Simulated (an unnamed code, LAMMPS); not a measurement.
# A frame of liquid (Rb,Cs)F from 760 K, run at 300 K (72 atoms) in motion

Wanted: a short trajectory of a frame of liquid (Rb,Cs)F from 760 K, run at 300 K (72 atoms) with its pair distributions.

Main program and level: unnamed code; Kohn-Sham DFT, PBE, PAW (set soft_2), plane waves.

### Step 1. The starting structure

The cell holds 72 atoms: 18 Rb, 18 Cs and 36 F. Its edges and angles: a = 13.192 Å, b = 13.192 Å, c = 13.192 Å, α = 90.0°, β = 90.0°, γ = 90.0°. 72 atoms (18 Rb, 18 Cs, 36 F) placed at random at 3.34 g/cm³, melted at 1800 K for 10 ps at fixed volume with the Lennard-Jones and Coulomb ion parameters for SPC/E (Joung and Cheatham, J. Phys. Chem. B 112, 9020 (2008)), full charges. Snapshot at the end of a hold of 20 ps at 760 K and fixed volume.

What the set-up can't give: The starting topology of bonds comes from the classical model. The cell was made at 760 K but the dynamics is set to 300 K: the trajectory isn't one at 760 K. The ion parameters were fitted for water, not for melts, so the starting structure of this cell may lie well off the real melt's. The Brillouin zone is sampled at Γ only, in a cell whose shortest periodic width is 13 Å. The levels lack spin–orbit coupling, which is large for the heavy elements here.

### Step 2. The classical run that made the cell

A classical potential supplies the starting structure, since it reaches far longer times than DFT.

This step: classical MD, Lennard-Jones and Coulomb ion parameters for SPC/E (Joung and Cheatham, J. Phys. Chem. B 112, 9020 (2008)), full charges (LAMMPS 22 Jul 2025 - Update 4).

Input file in.lmp:

```
# melt-quench of Rb18Cs18F36
units metal
atom_style charge
boundary p p p
region box block 0 13.1917 0 13.1917 0 13.1917
create_box 3 box
mass 1 85.4678   # Rb
mass 2 132.9055   # Cs
mass 3 18.9984   # F
create_atoms 1 random 18 825470 NULL overlap 2.2 maxtry 2000
create_atoms 2 random 18 825477 NULL overlap 2.2 maxtry 2000
create_atoms 3 random 36 825484 NULL overlap 2.2 maxtry 2000
pair_style lj/cut/coul/long 9.0
pair_modify mix arithmetic tail yes
pair_coeff 1 1 0.019302 3.0950   # Rb
pair_coeff 2 2 0.003897 3.6010   # Cs
pair_coeff 3 3 0.000321 4.0215   # F
set type 1 charge 1
set type 2 charge 1
set type 3 charge -1
kspace_style pppm 1.0e-4
neigh_modify delay 0 every 1 check yes
thermo_style custom step time temp pe press density
thermo_modify norm yes
timestep 0.002
thermo 100
min_style cg
minimize 1e-4 1e-4 200 2000
reset_timestep 0
velocity all create 1800 825471 mom yes dist gaussian
fix lim all nve/limit 0.05
fix lan all langevin 1800 1800 0.2 825472 zero yes
thermo 500
run 1000 post no
# [... 10 lines left out ...]
compute msd all msd com yes
thermo 2500
fix md all nvt temp 760 760 0.2
run 10000 post no
print "== T760: mean square displacement over the hold $(c_msd[4]:%.2f) A^2"
unfix md
uncompute msd
write_dump all custom T760.dump id type xs ys zs modify sort id
```

On the command line:

```bash
$ lmp -in in.lmp -log none -nocite
```

Numbers of over 12 decimals in the logs are rounded to 6 here.

Output:

```text
LAMMPS (22 Jul 2025 - Update 4)
Created orthogonal box = (0 0 0) to (13.1917 13.1917 13.1917)
Created 18 atoms
Created 18 atoms
Created 36 atoms
PPPM initialization ...
  G vector (1/distance) = 0.3089196
  grid = 9 9 9
  estimated relative force accuracy = 7.3154557e-05
   Step          Time           Temp          PotEng         Press         Density
         0   0              0             -0.74250959     162904.67      3.3380024
       100   0.2            0             -3.8969877     -6915.8912      3.3380024
       109   0.218          0             -3.9043299     -6582.458       3.3380024
Minimization stats:
  Stopping criterion = energy tolerance
  Energy initial, next-to-last, final =
     -0.74250959329591  -3.90395771823956  -3.90432987973283
  Force two-norm initial, final = 88.088744 0.43190788
  Iterations, force evaluations = 109 137
   Step          Time           Temp          PotEng         Press         Density
         0   0              1800          -3.9043299      1103.7528      3.3380024
       500   1              1389.7224     -3.6549695      6452.6624      3.3380024
      1000   2              1971.7814     -3.7171182      193.19291      3.3380024
   Step          Time           Temp          PotEng         Press         Density
      1000   2              1971.7814     -3.7171182      193.19291      3.3380024
      1666   3.332          1975.9364     -3.6634165      9290.3349      3.3380024
      2499   4.998          1504.4792     -3.6796655      8252.5099      3.3380024
      3332   6.664          1577.287      -3.6573319      3674.4479      3.3380024
      4165   8.33           1714.9422     -3.6697659      8127.1395      3.3380024
      4998   9.996          1906.5416     -3.6892763      10030.758      3.3380024
[... 2 lines left out ...]
   Step          Time           Temp          PotEng         Press         Density
[... 5 lines left out ...]
   Step          Time           Temp          PotEng         Press         Density
[... 2 lines left out ...]
     12500   25             924.43128     -3.83543       -2955.9622      3.3380024
     15000   30             843.39132     -3.8125633     -622.02332      3.3380024
     17500   35             782.33513     -3.8191289     -8156.726       3.3380024
     18500   37             838.47529     -3.8255803      1211.9936      3.3380024
== T760: mean square displacement over the hold 10.60 A^2
```

### Step 3. Dynamics started at 300 K

A Langevin thermostat couples each atom to a heat bath, at the price of damped dynamics. The time step is 1.0 fs.

Input file input.yaml:

```yaml
crystal:
  lattice:
    - [13.1917, 0.0, 0.0]
    - [0.0, 13.1917, 0.0]
    - [0.0, 0.0, 13.1917]
  atoms:
    - { symbol: Rb, position: [0.54573, 0.5501, 0.33364] }
    - { symbol: Rb, position: [0.69745, 0.84782, 0.48644] }
    - { symbol: Rb, position: [0.9745, 0.34223, 0.72994] }
    - { symbol: Rb, position: [0.96651, 0.89669, 0.08735] }
    - { symbol: Rb, position: [0.01081, 0.94652, 0.6954] }
    - { symbol: Rb, position: [0.68606, 0.42791, 0.83301] }
    - { symbol: Rb, position: [0.70025, 0.97843, 0.21194] }
    - { symbol: Rb, position: [0.24449, 0.15827, 0.59142] }
    - { symbol: Rb, position: [0.92969, 0.09039, 0.32318] }
    - { symbol: Rb, position: [0.80908, 0.11773, 0.55927] }
    - { symbol: Rb, position: [0.29076, 0.38084, 0.80634] }
    - { symbol: Rb, position: [0.84018, 0.65663, 0.1561] }
    - { symbol: Rb, position: [0.02293, 0.71128, 0.36765] }
    - { symbol: Rb, position: [0.28524, 0.00982, 0.23755] }
    - { symbol: Rb, position: [0.83671, 0.20864, 0.93901] }
    - { symbol: Rb, position: [0.54068, 0.73294, 0.99833] }
    - { symbol: Rb, position: [0.16874, 0.05231, 0.88995] }
    - { symbol: Rb, position: [0.38305, 0.7367, 0.36568] }
    - { symbol: Cs, position: [0.04451, 0.62368, 0.93745] }
    - { symbol: Cs, position: [0.59661, 0.30088, 0.61652] }
    - { symbol: Cs, position: [0.47259, 0.24504, 0.02662] }
    - { symbol: Cs, position: [0.41936, 0.93877, 0.65938] }
    - { symbol: Cs, position: [0.11181, 0.25623, 0.03741] }
    - { symbol: Cs, position: [0.69796, 0.89509, 0.84339] }
    - { symbol: Cs, position: [0.08493, 0.29039, 0.44054] }
    - { symbol: Cs, position: [0.00534, 0.44501, 0.20165] }
    - { symbol: Cs, position: [0.36329, 0.34182, 0.31157] }
    - { symbol: Cs, position: [0.19117, 0.56135, 0.55681] }
    - { symbol: Cs, position: [0.73188, 0.26921, 0.22314] }
    - { symbol: Cs, position: [0.5294, 0.61948, 0.63006] }
    - { symbol: Cs, position: [0.51201, 0.14352, 0.39056] }
    - { symbol: Cs, position: [0.86289, 0.69174, 0.65982] }
    - { symbol: Cs, position: [0.24028, 0.76615, 0.75582] }
    - { symbol: Cs, position: [0.81594, 0.4701, 0.46057] }
    - { symbol: Cs, position: [0.18914, 0.93794, 0.48717] }
    - { symbol: Cs, position: [0.24609, 0.60889, 0.10466] }
    - { symbol: F, position: [0.20734, 0.3993, 0.19416] }
    - { symbol: F, position: [0.16174, 0.36876, 0.64461] }
    - { symbol: F, position: [0.89862, 0.29187, 0.36644] }
    - { symbol: F, position: [0.01901, 0.06344, 0.4999] }
    - { symbol: F, position: [0.29597, 0.22776, 0.93876] }
    - { symbol: F, position: [0.75612, 0.25176, 0.72395] }
    - { symbol: F, position: [0.68428, 0.68236, 0.79601] }
    - { symbol: F, position: [0.84138, 0.4821, 0.65776] }
    - { symbol: F, position: [0.45486, 0.63514, 0.14563] }
    - { symbol: F, position: [0.75937, 0.48432, 0.22211] }
    - { symbol: F, position: [0.75744, 0.80646, 0.01503] }
    - { symbol: F, position: [0.84055, 0.11012, 0.13584] }
    - { symbol: F, position: [0.04493, 0.5209, 0.41646] }
    - { symbol: F, position: [0.34906, 0.7345, 0.5789] }
    - { symbol: F, position: [0.19232, 0.82715, 0.32452] }
    - { symbol: F, position: [0.49117, 0.11555, 0.60053] }
    - { symbol: F, position: [0.56678, 0.34959, 0.40302] }
    - { symbol: F, position: [0.48577, 0.87621, 0.84377] }
    - { symbol: F, position: [0.03006, 0.63727, 0.14817] }
    - { symbol: F, position: [0.52071, 0.91657, 0.38629] }
    - { symbol: F, position: [0.07912, 0.82754, 0.87738] }
    - { symbol: F, position: [0.65946, 0.3157, 0.00516] }
    - { symbol: F, position: [0.24264, 0.55467, 0.89013] }
    - { symbol: F, position: [0.10684, 0.04009, 0.07816] }
    - { symbol: F, position: [0.22419, 0.98546, 0.69252] }
    - { symbol: F, position: [0.85844, 0.8347, 0.27414] }
    - { symbol: F, position: [0.81055, 0.89677, 0.64537] }
    - { symbol: F, position: [0.39579, 0.53344, 0.44169] }
    - { symbol: F, position: [0.95725, 0.38789, 0.95223] }
    - { symbol: F, position: [0.46982, 0.1341, 0.2027] }
    - { symbol: F, position: [0.50276, 0.43022, 0.763] }
    - { symbol: F, position: [0.68287, 0.6333, 0.49622] }
    - { symbol: F, position: [0.25918, 0.13127, 0.3997] }
    - { symbol: F, position: [0.05196, 0.73717, 0.58282] }
    - { symbol: F, position: [0.72476, 0.09544, 0.38223] }
    - { symbol: F, position: [0.98758, 0.14608, 0.81452] }
kpoints:
  mp_grid: { grid: [1, 1, 1] }
hamiltonian:
  xc: pbe
scf:
  occupations: { method: fixed }
output:
  forces: true
  stress: true
md:
  timestep: 1.0
  n_steps: 111
  ensemble: nvt_langevin
  temperature: 300
  initial_velocities: maxwell_boltzmann
  seed: 2860
```

On the command line:

```bash
$ dft run input.yaml --threads 4 --pin off --max-ram 8192MiB --backend cpu --events-out ev --progress --plain --runs-dir out
```

Output:

```text
Warning: md: disabling space-group detection — thermal motion breaks the input geometry's symmetry, so no spatial operation reduces the k-mesh or symmetrises the density; time reversal is kept, so that k and −k are solved as one point where they differ and the mesh holds both, and exact exchange and, on two spinor components, a DFT+U term hold to it where the run has them: [...]
Warning: output.stress: scf.convergence.dr2_threshold = 7.2e-8 eV (the default of an md: trajectory) is looser than the 7.2e-9 eV advised for a printed stress (1e-10 eV for each atom of the cell: 72). What an SCF threshold leaves in a stress goes as its square root, and in the free energy as the threshold itself, and one threshold admits the most on a small cell: [...]
Engine: dft, aarch64-unknown-linux-gnu
Pseudopotentials: kind: paw
Pseudopotential: Rb, paw, valence charge 9, recommended cutoff 420 eV (normal), Rb.paw
Pseudopotential: Cs, paw, valence charge 9, recommended cutoff 420 eV (normal), Cs.paw
Pseudopotential: F, paw, valence charge 7, recommended cutoff 420 eV (normal), F.paw
[... 5 lines on functional and potentials left out ...]
Crystal: 72 atoms, lattice volume = 2295.632 Å³
Basis set: ecut = 420 eV, 44713 PW (Γ), exchange–correlation on 180×180×180 points (8 copies of the dense FFT grid, shifted against one another)
Bands: 360, of which v1, the nominal top of the filled ones, is band 288 counted from 1 (287 counted from 0)
Symmetry: 1 space group operations
k-points: 1
[... 7 lines on functional and potentials left out ...]
Initial density: superposition of atomic densities (neutral atoms: chi_scale 0, normalization atom), corrected by the library's trained network
Initial wavefunctions: pseudopotential atomic-orbital guess
Functional: x = pbe(κ = 0.804, μ = 0.219515), c = pbe(β = 0.066725)
SCF iter   1: F=—  HF=-190065.795987 eV  |F-HF|=—  |Δ(HF+E_count)|=         —  Δρ=1.20e-3  dr2=5.97e-2  ethr=1.77e-3  ⟨swp⟩=6.0  Hψ=1202  notcnv=0  defer=67
preconditioner: auto → Resta (q_TF=auto, 2.167 Å⁻¹)  ε∞=2.7  [insulator: Δε(μ)=3.436 eV  Ē_g=13.812 eV  n_scr=388 (ndim 8)  ℏωp=17.9 eV  f_vac=0.245  ε∞_Penn≈2.7]
SCF iter   2: F=—  HF=-190065.795674 eV  |F-HF|=—  |Δ(HF+E_count)|=   3.13e-4  Δρ=7.08e-4  dr2=1.64e-2  ethr=1.04e-5  ⟨swp⟩=4.0  Hψ=629  notcnv=0  defer=70
SCF iter   3: F=—  HF=-190065.795018 eV  |F-HF|=—  |Δ(HF+E_count)|=   6.56e-4  Δρ=4.04e-4  dr2=6.18e-3  ethr=2.84e-6  ⟨swp⟩=3.0  Hψ=567  notcnv=0  defer=70
SCF iter   4: F=—  HF=-190065.793963 eV  |F-HF|=—  |Δ(HF+E_count)|=   1.06e-3  Δρ=1.17e-4  dr2=5.45e-4  ethr=1.07e-6  ⟨swp⟩=3.0  Hψ=538  notcnv=0  defer=70
SCF iter   5: F=—  HF=-190065.793884 eV  |F-HF|=—  |Δ(HF+E_count)|=   7.88e-5  Δρ=5.47e-5  dr2=7.18e-5  ethr=9.46e-8  ⟨swp⟩=2.0  Hψ=538  notcnv=0  defer=70
SCF iter   6: F=—  HF=-190065.794027 eV  |F-HF|=—  |Δ(HF+E_count)|=   1.43e-4  Δρ=4.12e-5  dr2=2.74e-5  ethr=1.25e-8  ⟨swp⟩=2.0  Hψ=632  notcnv=0  defer=70
SCF iter   7: F=—  HF=-190065.794022 eV  |F-HF|=—  |Δ(HF+E_count)|=   5.61e-6  Δρ=5.72e-6  dr2=1.32e-6  ethr=4.76e-9  ⟨swp⟩=2.0  Hψ=564  notcnv=0  defer=70
SCF iter   8: F=—  HF=-190065.794022 eV  |F-HF|=—  |Δ(HF+E_count)|=   1.47e-8  Δρ=4.60e-6  dr2=3.88e-7  ethr=2.28e-10  ⟨swp⟩=2.0  Hψ=536  notcnv=0  defer=70
SCF iter   9: F=-190065.794022 eV  HF=-190065.794022 eV  |F-HF|=4.35e-8  |Δ(HF+E_count)|=   8.68e-8  Δρ=1.85e-6  dr2=6.61e-8  ethr=1.25e-11  ⟨swp⟩=3.0  Hψ=1241  notcnv=0
SCF 1 converged in 9 iterations: F = -190065.794022 eV  dr2 = 6.61e-8
  greatest PAW one-centre occupation: 0.973 electrons in one spin orbital (limit 2), on the Rb atom at site 7 (counted from 0), in its partial waves of l = 0
md step     0: t =     0.00 fs  T =   295.8 K  F+E_penalty+E_count = -190065.79402160 eV  E_kin = 2.753238 eV  P_inst = 0.6416 GPa  (9 SCF iters)
[...]
md step     1: t =     1.00 fs  T =   298.6 K  F+E_penalty+E_count = -190065.79176100 eV  E_kin = 2.779239 eV  P_inst = 0.6444 GPa  (7 SCF iters)
[...]
md step     2: t =     2.00 fs  T =   292.7 K  F+E_penalty+E_count = -190065.79215663 eV  E_kin = 2.724488 eV  P_inst = 0.6425 GPa  (7 SCF iters)
md step     3: t =     3.00 fs  T =   299.8 K  F+E_penalty+E_count = -190065.79623202 eV  E_kin = 2.789949 eV  P_inst = 0.6454 GPa  (7 SCF iters)
md step     4: t =     4.00 fs  T =   299.1 K  F+E_penalty+E_count = -190065.80369374 eV  E_kin = 2.783330 eV  P_inst = 0.6446 GPa  (7 SCF iters)
md step     5: t =     5.00 fs  T =   298.2 K  F+E_penalty+E_count = -190065.81597536 eV  E_kin = 2.775182 eV  P_inst = 0.6429 GPa  (5 SCF iters)
md step     6: t =     6.00 fs  T =   307.7 K  F+E_penalty+E_count = -190065.83305890 eV  E_kin = 2.863618 eV  P_inst = 0.6446 GPa  (5 SCF iters)
md step     7: t =     7.00 fs  T =   315.6 K  F+E_penalty+E_count = -190065.85381540 eV  E_kin = 2.937256 eV  P_inst = 0.6444 GPa  (4 SCF iters)
md step     8: t =     8.00 fs  T =   313.0 K  F+E_penalty+E_count = -190065.87725625 eV  E_kin = 2.912765 eV  P_inst = 0.6390 GPa  (5 SCF iters)
md step     9: t =     9.00 fs  T =   316.9 K  F+E_penalty+E_count = -190065.90291180 eV  E_kin = 2.949342 eV  P_inst = 0.6357 GPa  (5 SCF iters)
md step    10: t =    10.00 fs  T =   312.1 K  F+E_penalty+E_count = -190065.92950916 eV  E_kin = 2.904962 eV  P_inst = 0.6280 GPa  (7 SCF iters)
md step    11: t =    11.00 fs  T =   311.3 K  F+E_penalty+E_count = -190065.95654596 eV  E_kin = 2.896768 eV  P_inst = 0.6219 GPa  (4 SCF iters)
md step    12: t =    12.00 fs  T =   319.7 K  F+E_penalty+E_count = -190065.98598178 eV  E_kin = 2.975659 eV  P_inst = 0.6192 GPa  (5 SCF iters)
md step    13: t =    13.00 fs  T =   321.4 K  F+E_penalty+E_count = -190066.01844514 eV  E_kin = 2.991091 eV  P_inst = 0.6126 GPa  (5 SCF iters)
md step    14: t =    14.00 fs  T =   315.3 K  F+E_penalty+E_count = -190066.05245319 eV  E_kin = 2.934837 eV  P_inst = 0.6021 GPa  (5 SCF iters)
md step    15: t =    15.00 fs  T =   315.7 K  F+E_penalty+E_count = -190066.08651248 eV  E_kin = 2.937926 eV  P_inst = 0.5943 GPa  (5 SCF iters)
md step    16: t =    16.00 fs  T =   323.1 K  F+E_penalty+E_count = -190066.12059509 eV  E_kin = 3.006622 eV  P_inst = 0.5898 GPa  (5 SCF iters)
md step    17: t =    17.00 fs  T =   321.6 K  F+E_penalty+E_count = -190066.15382815 eV  E_kin = 2.993249 eV  P_inst = 0.5815 GPa  (4 SCF iters)
md step    18: t =    18.00 fs  T =   331.2 K  F+E_penalty+E_count = -190066.18689846 eV  E_kin = 3.082117 eV  P_inst = 0.5780 GPa  (5 SCF iters)
md step    19: t =    19.00 fs  T =   331.7 K  F+E_penalty+E_count = -190066.22049200 eV  E_kin = 3.086768 eV  P_inst = 0.5704 GPa  (5 SCF iters)
md step    20: t =    20.00 fs  T =   341.9 K  F+E_penalty+E_count = -190066.25399770 eV  E_kin = 3.182054 eV  P_inst = 0.5670 GPa  (7 SCF iters)
md step    21: t =    21.00 fs  T =   340.4 K  F+E_penalty+E_count = -190066.28775356 eV  E_kin = 3.168402 eV  P_inst = 0.5585 GPa  (4 SCF iters)
md step    22: t =    22.00 fs  T =   353.7 K  F+E_penalty+E_count = -190066.32264321 eV  E_kin = 3.291781 eV  P_inst = 0.5562 GPa  (5 SCF iters)
md step    23: t =    23.00 fs  T =   360.2 K  F+E_penalty+E_count = -190066.35877667 eV  E_kin = 3.352458 eV  P_inst = 0.5510 GPa  (5 SCF iters)
[...]
md step   104: t =   104.00 fs  T =   368.2 K  F+E_penalty+E_count = -190067.62092778 eV  E_kin = 3.426670 eV  P_inst = 0.1952 GPa  (5 SCF iters)
md step   105: t =   105.00 fs  T =   359.4 K  F+E_penalty+E_count = -190067.62184228 eV  E_kin = 3.345151 eV  P_inst = 0.1940 GPa  (4 SCF iters)
md step   106: t =   106.00 fs  T =   356.4 K  F+E_penalty+E_count = -190067.62195791 eV  E_kin = 3.317023 eV  P_inst = 0.1953 GPa  (5 SCF iters)
md step   107: t =   107.00 fs  T =   348.0 K  F+E_penalty+E_count = -190067.62253910 eV  E_kin = 3.239101 eV  P_inst = 0.1941 GPa  (5 SCF iters)
md step   108: t =   108.00 fs  T =   357.6 K  F+E_penalty+E_count = -190067.62428941 eV  E_kin = 3.327795 eV  P_inst = 0.2006 GPa  (5 SCF iters)
md step   109: t =   109.00 fs  T =   368.1 K  F+E_penalty+E_count = -190067.62599750 eV  E_kin = 3.426155 eV  P_inst = 0.2077 GPa  (5 SCF iters)
md step   110: t =   110.00 fs  T =   357.6 K  F+E_penalty+E_count = -190067.62765350 eV  E_kin = 3.327751 eV  P_inst = 0.2056 GPa  (7 SCF iters)
[...]
md step   111: t =   111.00 fs  T =   355.5 K  F+E_penalty+E_count = -190067.63056494 eV  E_kin = 3.308778 eV  P_inst = 0.2068 GPa  (7 SCF iters)
SCF converged after 7 iterations
Free energy (F): -190067.630565 eV
Harris-Foulkes:  -190067.630565 eV  (|F-HF|=1.80e-8)
Internal energy: -190067.630565 eV  (E = F + TS)
E sigma→0 (E₀):  -190067.630565 eV
Fermi energy:    1.504033 eV
--- Per-component energies (eV) ---
  E_band       = -3918.618060
  E_kinetic    = 13494.753137
  E_local      = -46043.390571  (includes V_loc(G=0)·N_el)
  E_nonlocal   = 6295.327641
  E_hartree    = 17110.928258
  E_xc         = -8412.259411
  E_vxc        = -8487.374185  (∫ρ·V_xc dr)
  E_paw        = -145530.220914  (= ΣΔE_a)
  E_vpaw       = -3399.862720  (= ΣTr[D̂ρ^β])
  E_aug_tail   = 0.073807  (compensation charges beyond the density's cutoff)
  E_ewald      = -26982.842513
  E_smearing   = -0.000000  (= −TS)
  E_closure    = 0.000000  (closes the sum)
  Σ components = -190067.630565   (vs F -190067.630565, Δ=0.00e0)
--- Forces (eV/Å), atoms counted from 1 ---
  atom   1  Rb    -0.67935528     0.32350255     0.31720997
  atom   2  Rb    -0.07669152    -0.08468877    -0.57046133
  atom   3  Rb     0.03670480    -0.07285018     0.19632830
  atom   4  Rb    -0.07428830     0.11931651     0.06602866
  atom   5  Rb    -0.02354905     0.31905489     0.37382467
  atom   6  Rb     0.02014670    -0.00754265     0.01009161
  atom   7  Rb    -0.25288136    -0.45776789    -0.01782018
  atom   8  Rb     0.30529447    -0.30097896    -0.02962622
  atom   9  Rb     0.12450927    -0.63503029    -0.00984186
  atom  10  Rb     0.00399064     0.34550635    -0.06529716
  atom  11  Rb     0.22665914     0.22436184    -0.08195284
  atom  12  Rb    -0.30316014     0.09796916     0.45257802
  atom  13  Rb     0.11999107    -0.03493517    -0.19302389
  atom  14  Rb     0.27373339     0.19876107     0.23108528
[...]
atom  71  F      0.34019114     0.53371367     0.13765464
  atom  72  F      0.49669475    -0.16501866    -0.19508119
  max |Σ_I F_I| component: 2.79e-5 eV/Å
--- Stress (GPa, compression-positive) ---
        0.059252      -0.060493      -0.054107
       -0.060493       0.113674       0.035761
       -0.054107       0.035761      -0.014409
  P = ⅓ Tr σ = 0.0528 GPa (0.528 kbar)
--- MD trajectory: 111 steps, t = 0.0 → 111.0 fs ---
  final state: T = 355.5 K   F+E_penalty+E_count = -190067.63056494 eV   E_kin = 3.308778 eV
```

Run time: 44 min. Hardware: 4 threads of Arm Neoverse N1, shared host; peak memory 2.7 GiB.

The column dr2 measures how far the density is from self-consistency, as an energy; F and HF (Harris–Foulkes) agree once it is small.

The program notes that the SCF threshold is loose for the stress and it switched symmetry off.

(Part 1 of 2 ends here.)

[Logs are printed without paths, hosts, clocks, repeated set-up lines and the standing remarks that a program may print on its own settings, such as how far it seeks lower states.]

[Hosts, paths, dates, database ids (printed as entryN), source tags and the programs' standing remarks are cut or masked in the printed files.]
